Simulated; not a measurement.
# Bands by layer and vacuum level of monolayer LaBr, part 3 of 5

How far below the vacuum do the levels of monolayer LaBr lie, and where along the normal do they sit? Spin–orbit coupling is left out of the bands unless a step names it.

DFT, LDA+U, plane-wave PAW, default files, scalar-relativistic (the session's first sound run).

So far, work function, upper face (eV): step 3 (relaxing the atoms) 4.63.

**4. Bands by layer (continued)**

Peaks of A(k,E) at the labelled points: for each region the eleven nearest the zero at most, each over 6 % of that point's highest, and the highest may be left out; weight and spread sum the levels within three half widths or 0.3 eV, so near peaks share levels. Peaks of the spectral function, the first 40 of 77 rows:

```
point  weight on  E (eV)  A (1/eV)  weight near the peak  rms spread of levels (eV)
    K      total    -4.8     12.72                     2                          0
    K      total    -4.4     13.24                     4                      0.126
    K      total   -4.18     9.289                     4                      0.126
    K      total   -4.12     9.104                     4                      0.126
    K      total   -0.66     6.434                     1                          0
    K      total    0.08     12.78                     2                          0
    K      total    1.88     12.56                     2                          0
    K      total     2.5     6.447                     1                          0
    K        top    -4.8     5.989                 0.941                          0
    K        top    -4.4     6.331                 1.874                      0.126
    K        top   -4.18     4.256                 1.874                      0.126
    K        top   -4.12     4.183                 1.874                      0.126
    K        top   -0.66     0.645                 0.099                          0
    K        top    0.08     1.618                 0.253                          0
    K        top    1.88     3.151                 0.503                          0
    K        top     2.5       1.2                 0.186                          0
    K     middle    -4.8     0.745                 0.117                          0
    K     middle    -4.4     0.573                 0.249                      0.119
    K     middle   -4.18     0.768                 0.249                      0.119
    K     middle   -4.12     0.728                 0.249                      0.119
    K     middle   -0.66     5.126                 0.798                          0
    K     middle    0.08     9.504                 1.488                          0
    K     middle    1.88     6.205                 0.986                          0
    K     middle     2.5     4.017                 0.623                          0
    Γ      total   -4.82     6.788                     2                      0.093
    Γ      total   -4.64     6.656                     2                      0.093
    Γ      total   -3.44     19.53                     4                      0.027
    Γ      total   -1.04     6.742                     2                      0.104
    Γ      total   -0.84     6.646                     2                      0.104
    Γ      total    1.08     13.09                     3                        0.1
    Γ      total    1.28     7.169                     3                        0.1
    Γ      total    1.66     12.96                     2                          0
    Γ      total    2.52     12.46                     2                          0
    Γ        top   -4.82     2.806                 0.852                      0.093
    Γ        top   -4.64     2.922                 0.852                      0.093
    Γ        top   -3.44     9.304                 1.904                      0.027
    Γ        top   -1.04     1.045                 0.323                      0.104
    Γ        top   -0.84     1.122                 0.323                      0.104
    Γ        top    1.08     1.915                 0.535                      0.106
    Γ        top    1.28     1.685                 0.535                      0.106
```

The DOS has structure finer than the step of the table below, so its rows give means over 1 eV, whole bins alone (the curve runs from -19.7 to 2.48 eV). Peaks (eV: height): total -17.6: 10.4, -16.7: 16.3, -15.4: 12.9, -4.2: 13.1; Br 4p -4.8: 5.62, -4.2: 10.8; La 5d -4.2: 1.35, -0.7: 3.55, 0.1: 5.51, 1.8: 5.44; La 6s -17.5: 0.320, -4.2: 0.482, -0.7: 0.830, 0.1: 0.760; La 6p* -4.2: 0.257, -0.7: 0.197, 0.1: 0.502, 1.8: 0.230.

* holds the states left over by the projection beside any projected weight of its own. DOS against E, zero at the Fermi level; means over each step; 7 of 8 lines; values in states/eV/cell:

| E (eV) | total | Br 4p | La 5d | La 6s | La 6p* | La 4f | Br 4s |
| --- | --- | --- | --- | --- | --- | --- | --- |
| -19 | 0 | 0 | 0 | 0 | 0 | 0 | 0 |
| -18 | 2.89 | 0.0378 | 0.0792 | 0.0614 | 0 | 0.00244 | 0.504 |
| -17 | 8.75 | 0.0818 | 0.146 | 0.110 | 0 | 0.00366 | 0.375 |
| -16 | 1.67 | 0.00417 | 0.0666 | 0.0316 | 0 | 0.00253 | 0.886 |
| -15 | 2.69 | 0.00479 | 0.117 | 0.0591 | 0 | 0.00505 | 1.77 |
| -14 | 0 | 0 | 0 | 0 | 0 | 0 | 0 |
| -13 | 0 | 0 | 0 | 0 | 0 | 0 | 0 |
| -12 | 0 | 0 | 0 | 0 | 0 | 0 | 0 |
| -11 | 0 | 0 | 0 | 0 | 0 | 0 | 0 |
| -10 | 0 | 0 | 0 | 0 | 0 | 0 | 0 |
| -9 | 0 | 0 | 0 | 0 | 0 | 0 | 0 |
| -8 | 0 | 0 | 0 | 0 | 0 | 0 | 0 |
| -7 | 0 | 0 | 0 | 0 | 0 | 0 | 0 |
| -6 | 1.2e-4 | 9.3e-5 | 1.6e-5 | 5.4e-6 | 1.7e-6 | 0 | 0 |
| -5 | 3.68 | 2.97 | 0.478 | 0.152 | 0.0595 | 0.0150 | 0.00827 |
| -4 | 7.86 | 6.60 | 0.826 | 0.212 | 0.121 | 0.0434 | 0.0631 |
| -3 | 0.456 | 0.396 | 0.0515 | 0.00129 | 0.00345 | 0.00436 | 1.2e-4 |
| -2 | 9.5e-4 | 9.7e-5 | 8.2e-4 | 1.7e-5 | 1.2e-5 | 9.3e-6 | 0 |
| -1 | 2.47 | 0.232 | 1.76 | 0.346 | 0.0829 | 0.0301 | 0.0163 |
| 0 | 3.38 | 0.287 | 2.43 | 0.389 | 0.209 | 0.0416 | 0.0238 |
| 1 | 2.30 | 0.0950 | 2.01 | 0.0271 | 0.0679 | 0.0816 | 0.0168 |

Sums over each group's atoms; a table of it gives point samples, which can step over narrow peaks. Table of DOS of the group by E, zero at the Fermi level; 7 of 12 lines; values in states/eV:

```csv
E (eV),layer 1: Br 4p,other layers: Br 4p,layer 2: La 5d,layer 3: La 5d,layer 2: La 6s,layer 3: La 6s,layer 2: La 4f
-19,0,0,0,0,0,0,0
-18,0.00511,0.00511,0.00916,0.00916,0.00369,0.00369,3.9e-4
-17,0.0369,0.0369,0.0706,0.0706,0.0363,0.0363,0.00160
-16,1.3e-5,1.3e-5,4.1e-4,4.1e-4,3.4e-4,3.4e-4,1.4e-5
-15,1.8e-4,1.8e-4,0.00255,0.00255,0.00270,0.00270,1.4e-4
-14,0,0,0,0,0,0,0
-13,0,0,0,0,0,0,0
-12,0,0,0,0,0,0,0
-11,0,0,0,0,0,0,0
-10,0,0,0,0,0,0,0
-9,0,0,0,0,0,0,0
-8,0,0,0,0,0,0,0
-7,0,0,0,0,0,0,0
-6,0,0,0,0,0,0,0
-5,1.85,1.85,0.302,0.302,0.0982,0.0982,0.00678
-4,3.45,3.45,0.404,0.404,0.124,0.124,0.0214
-3,0.00167,0.00167,2.1e-4,2.1e-4,0,0,2.1e-5
-2,0,0,0,0,0,0,0
-1,0.143,0.143,1.07,1.07,0.177,0.177,0.0172
0,0.266,0.266,2.06,2.06,0.312,0.312,0.0341
1,0.0369,0.0369,0.981,0.981,0.0132,0.0132,0.0354
2,0.181,0.181,1.61,1.61,0.0395,0.0395,0.173
```

Simulated valence spectra by photon energy, shown to 13 eV, since a deeper line would dwarf them at some energies; the 100 % can be that line's tail at the edge; this run's widths, added to any smearing of the DOS itself: Gaussian 0.45 eV, Lorentzian 0.2 eV plus 0.03 an eV of depth. Table of intensity by binding energy, zero at the Fermi level; values in % of the maximum within 13 eV:

```
binding energy (eV)  21.2 eV  60 eV  1486.7 eV  5950 eV  8047.8 eV
               -1.0     1.13   1.75       1.13     1.14       1.17
               -0.5     3.29   5.11       2.93     2.62       2.62
                0.0     21.2   33.2       17.8     14.7       14.3
                0.5     31.5   50.1       26.5     22.0       21.6
                1.0     28.8   45.3       24.2     20.0       19.5
                1.5     7.21   10.7       6.28     5.40       5.28
                2.0     3.15   4.05       3.13     3.11       3.14
                2.5     4.22   4.79       4.31     4.38       4.42
                3.0     11.7   12.3       11.7     11.6       11.6
                3.5     51.8   53.1       51.3     50.3       49.9
                4.0     94.9   95.3       94.7     94.3       94.1
                4.5     86.1   86.2       85.8     85.6       85.5
                5.0     50.7   50.2       50.1     49.6       49.4
                5.5     12.8   12.9       12.9     13.0       13.1
                6.0     4.02   4.41       4.34     4.67       4.79
                6.5     2.11   2.57       2.50     2.90       3.04
                7.0     1.34   1.85       1.78     2.24       2.41
                7.5    0.931   1.50       1.44     1.96       2.14
                8.0    0.689   1.33       1.26     1.85       2.06
                8.5    0.533   1.25       1.18     1.85       2.09
                9.0    0.425   1.24       1.17     1.93       2.21
                9.5    0.347   1.28       1.20     2.09       2.40
               10.0    0.289   1.37       1.29     2.31       2.68
               10.5    0.245   1.51       1.42     2.63       3.07
               11.0    0.210   1.72       1.61     3.06       3.59
               11.5        -   2.01       1.89     3.66       4.30
               12.0        -   2.44       2.29     4.50       5.31
               12.5        -   3.07       2.88     5.74       6.78
```

Maxima picked by a test of local sharpness, so broad peaks and shoulders can be missing; peaks within 0.45 eV of a curve's cut are left out. Valence peaks, by row:

```csv
photon energy (eV),binding energy (eV),height (% of the maximum within 13 eV),main shell,its share (%)
21.2,4.2,100,Br 4p,88.57
21.2,0.75,35.61,La 5d,86.36
60,16.9,163.3,La 5p,92.25
60,15.5,85.77,Br 4s,50.98
60,4.2,100,Br 4p,73.7
60,0.75,56.64,La 5d,73.8
1487,16.9,154,La 5p,92.91
1487,15.5,80.23,Br 4s,53.14
1487,4.2,100,Br 4p,88.57
1487,0.75,29.98,La 5d,75.87
5950,16.9,306.2,La 5p,92.94
5950,15.5,168.3,Br 4s,56.9
5950,4.2,100,Br 4p,88.39
5950,0.75,24.89,La 5d,60.66
8048,16.9,356.3,La 5p,92.55
8048,15.5,203.4,Br 4s,58.8
8048,4.2,100,Br 4p,87.53
8048,0.75,24.41,La 5d,54.03
```

From the Fermi level. Planar mean, electrostatic potential against z:

z (Å), planar mean, electrostatic potential (eV) and a bar from the least value:
```
      0.0        4.6 ##############################
      0.5        4.6 ##############################
      1.0        4.6 ##############################
      1.5        4.6 ##############################
      2.0        4.6 ##############################
      2.5        4.6 ##############################
      3.0        4.6 ##############################
      3.5        4.6 ##############################
      4.0        4.6 ##############################
      4.5        4.6 ##############################
      5.0        4.6 ##############################
      5.5        4.6 ##############################
      6.0        4.3 #############################
      6.5        3.1 ###########################
      7.0       -3.0 ###############
      7.5       -8.8 ####
      8.0       -6.2 #########
      8.5       -3.1 ###############
      9.0       -9.3 ####
      9.5      -11.2 
     10.0       -8.8 #####
     10.5       -1.8 ##################
     11.0        0.1 #####################
     11.5       -3.5 ##############
     12.0      -10.2 ##
     12.5      -11.2 
     13.0       -7.4 #######
     13.5       -2.9 ################
     14.0       -7.8 ######
     14.5       -8.0 ######
     15.0       -0.4 ####################
     15.5        3.6 ############################
     16.0        4.4 ##############################
     16.5        4.6 ##############################
     17.0        4.6 ##############################
     17.5        4.6 ##############################
     18.0        4.6 ##############################
     18.5        4.6 ##############################
     19.0        4.6 ##############################
     19.5        4.6 ##############################
     20.0        4.6 ##############################
     20.5        4.6 ##############################
     21.0        4.6 ##############################
     21.5        4.6 ##############################
```

Shapes are the site's partial DOS without matrix elements, which overweights lines from ligand s bands. The intensity by emission energy less the core level's binding energy, zero at the Fermi level; read off at these points; values in % of the unpolarised maximum:

```csv
emission energy less the core level's binding energy (eV),Br K-beta valence,"Br K-beta valence, E along x","Br K-beta valence, E along y","Br K-beta valence, E along z",Br L3-N1
-19.0,1.44,1.35,1.35,1.61,12.6
-18.0,1.98,1.86,1.86,2.23,32.2
-17.0,2.34,2.31,2.31,2.39,44.5
-16.0,2.25,2.26,2.26,2.22,76.9
-15.0,2.18,2.16,2.16,2.22,80.2
-14.0,2.34,2.32,2.32,2.37,25.9
-13.0,2.73,2.71,2.71,2.75,10.7
-12.0,3.36,3.35,3.35,3.37,5.75
-11.0,4.34,4.33,4.33,4.34,3.59
-10.0,5.87,5.87,5.87,5.86,2.47
-9.0,8.41,8.42,8.42,8.39,1.83
-8.0,13.0,13.1,13.1,13.0,1.44
-7.0,22.5,22.6,22.6,22.2,1.23
-6.0,43.9,44.1,44.1,43.5,1.27
-5.0,82.5,80.7,80.7,86.0,2.27
-4.3,99.7,96.9,96.9,105,3.64
-4.2,99.9,97.5,97.5,105,3.64
-4.1,99.4,97.4,97.4,103,3.55
-4.0,98.2,96.8,96.8,101,3.39
-3.0,63.5,66.1,66.1,58.1,1.32
-2.0,33.0,34.1,34.1,30.8,0.899
-1.0,20.3,20.1,20.1,20.6,1.36
0.0,13.5,13.1,13.1,14.0,1.08
1.0,8.55,8.37,8.37,8.73,0.508
```

Window up to 2.5 eV. Shell moments, by row:

```csv
element,shell,occupied states an atom,centre of occupied part (eV),rms width of occupied part (eV),centre up to the window's top (eV),rms width up to the window's top (eV)
Br,4s,1.814,-15.62,2.228,-15.26,3.303
Br,4p,5.222,-4.279,1.639,-3.952,2.077
La,6s,0.5987,-5.276,6.301,-4.123,6.168
La,5p,5.823,-16.91,0.6058,-16.91,0.6058
La,6p*,0.1822,-2.405,1.971,-0.6288,2.378
La,5d,2.323,-3.064,4.499,-0.4255,3.636
La,4f,0.06152,-4.134,4.621,0.6295,3.184
```

The spectra weight each projected shell by its atomic cross section (Dirac–Hartree–Slater) and angular factor, for unpolarised light with the analyser at 60° from the beam. Broadening, on top of any smearing of the DOS itself: a Gaussian of 0.45 eV and a Lorentzian of 0.2 eV plus 0.03 times the binding energy (full widths), Fermi edge at 20 K. Each atom is damped by exp[−depth/(λ cos θ)], θ = 0° from the normal, λ from the universal curve. Curves are cut 10 eV under the photon energy, above any shell that the free atom's threshold puts out of reach, or at the lower edge of the window: 11.2 eV at 21.2 eV, 19.8 eV at 60 eV, 19.8 eV at 1486.7 eV, 19.8 eV at 5950 eV and 19.8 eV at 8047.8 eV. A star in tables and legends marks shells that hold the states left over by the projection (0.4 % of the filled ones), a stand-in for orbitals that the files don't project on. Dipole terms alone, which is rough above 3 keV; no background, satellites or final-state effects.

Share of each shell in the spectrum's area (%), by photon energy:

| shell | 21.2 eV | 60 eV | 1486.7 eV | 5950 eV | 8047.8 eV |
| --- | --- | --- | --- | --- | --- |
| Br 4s | 0.0 | 12.3 | 13.3 | 18.0 | 19.8 |
| Br 4p | 71.1 | 19.6 | 26.0 | 15.7 | 13.7 |
| La 5p | 0.0 | 49.0 | 51.4 | 61.8 | 62.8 |
| La 5d | 28.7 | 14.0 | 8.4 | 3.4 | 2.6 |
| La 4f | 0.1 | 4.4 | 0.3 | 0.0 | 0.0 |

Regions along c: top from 12.7 to 18.4 Å, middle from 9.2 to 12.6 Å. The top region's edge passes close to a layer, so the weights are only a guide.

States with weight above 0.08 nearest the zero at K of the zone, within the window kept, -5.1 to 2.7 eV (levels that the program groups as degenerate share a row):

| E (eV) | weight, total | weight, top | weight, middle |
| --- | --- | --- | --- |
| -4.81 | 2.00 | 0.94 | 0.12 |
| -4.39 | 2.00 | 0.96 | 0.08 |
| -4.18 | 1.00 | 0.46 | 0.09 |
| -4.11 | 1.00 | 0.46 | 0.08 |
| -0.66 | 1.00 | 0.10 | 0.80 |
| 0.08 | 2.00 | 0.25 | 1.49 |
| 1.89 | 2.00 | 0.50 | 0.99 |
| 2.49 | 1.00 | 0.19 | 0.62 |

States with weight above 0.08 nearest the zero at Γ of the zone, within the window kept, -5.1 to 2.7 eV (levels that the program groups as degenerate share a row):

```csv
E (eV),"weight, total","weight, top","weight, middle"
-4.82,1.00,0.41,0.17
-4.63,1.00,0.44,0.12
-3.48,2.00,0.95,0.11
-3.42,2.00,0.96,0.08
-1.04,1.00,0.15,0.69
-0.83,1.00,0.17,0.66
1.07,2.00,0.29,1.42
1.29,1.00,0.25,0.50
1.66,2.00,0.29,1.41
2.53,2.00,0.52,0.94
```

States with weight above 0.08 nearest the zero at M of the zone, within the window kept, -5.1 to 2.7 eV (levels that the program groups as degenerate share a row):

| E (eV) | weight, total | weight, top | weight, middle |
| --- | --- | --- | --- |
| -5.05 | 1.00 | 0.47 | 0.06 |
| -4.30 | 1.00 | 0.45 | 0.11 |
| -4.27 | 1.00 | 0.45 | 0.11 |
| -3.81 | 1.00 | 0.47 | 0.05 |
| -3.73 | 1.00 | 0.48 | 0.04 |
| -1.21 | 1.00 | 0.16 | 0.68 |
| 0.02 | 1.00 | 0.17 | 0.66 |
| 0.11 | 1.00 | 0.13 | 0.74 |
| 0.66 | 1.00 | 0.23 | 0.53 |
| 1.86 | 1.00 | 0.16 | 0.68 |

The largest force component on a free atom is 0.074 eV/Å. The relaxation held a dispersion term that this run leaves out, so the two needn't agree; the term doesn't enter the levels. At the Fermi level the DOS is 7.10 states/eV a cell, and on the broadened curves La 5d holds 71 % of the total there.

The run (SCF, states at listed k-points, fields at the nuclei and DOS, LDA+U, LaBr, 4 atoms, k-mesh 12×12×1, cutoff 420 eV) took 24 s on 2 threads of Arm Neoverse V1, shared host.

(Part 3 of 5 ends here.)

[Logs are printed without paths, hosts, clocks, repeated set-up lines and the standing remarks that a program may print on its own settings, such as how far it seeks lower states.]

[Hosts, paths, dates, database ids (printed as entryN), source tags and the programs' standing remarks are cut or masked in the printed files.]

[Maps of the electrostatic potential energy from the program leave out the sawtooth potential of an applied field or a dipole correction, so their vacuum need not be flat; work functions include it.]
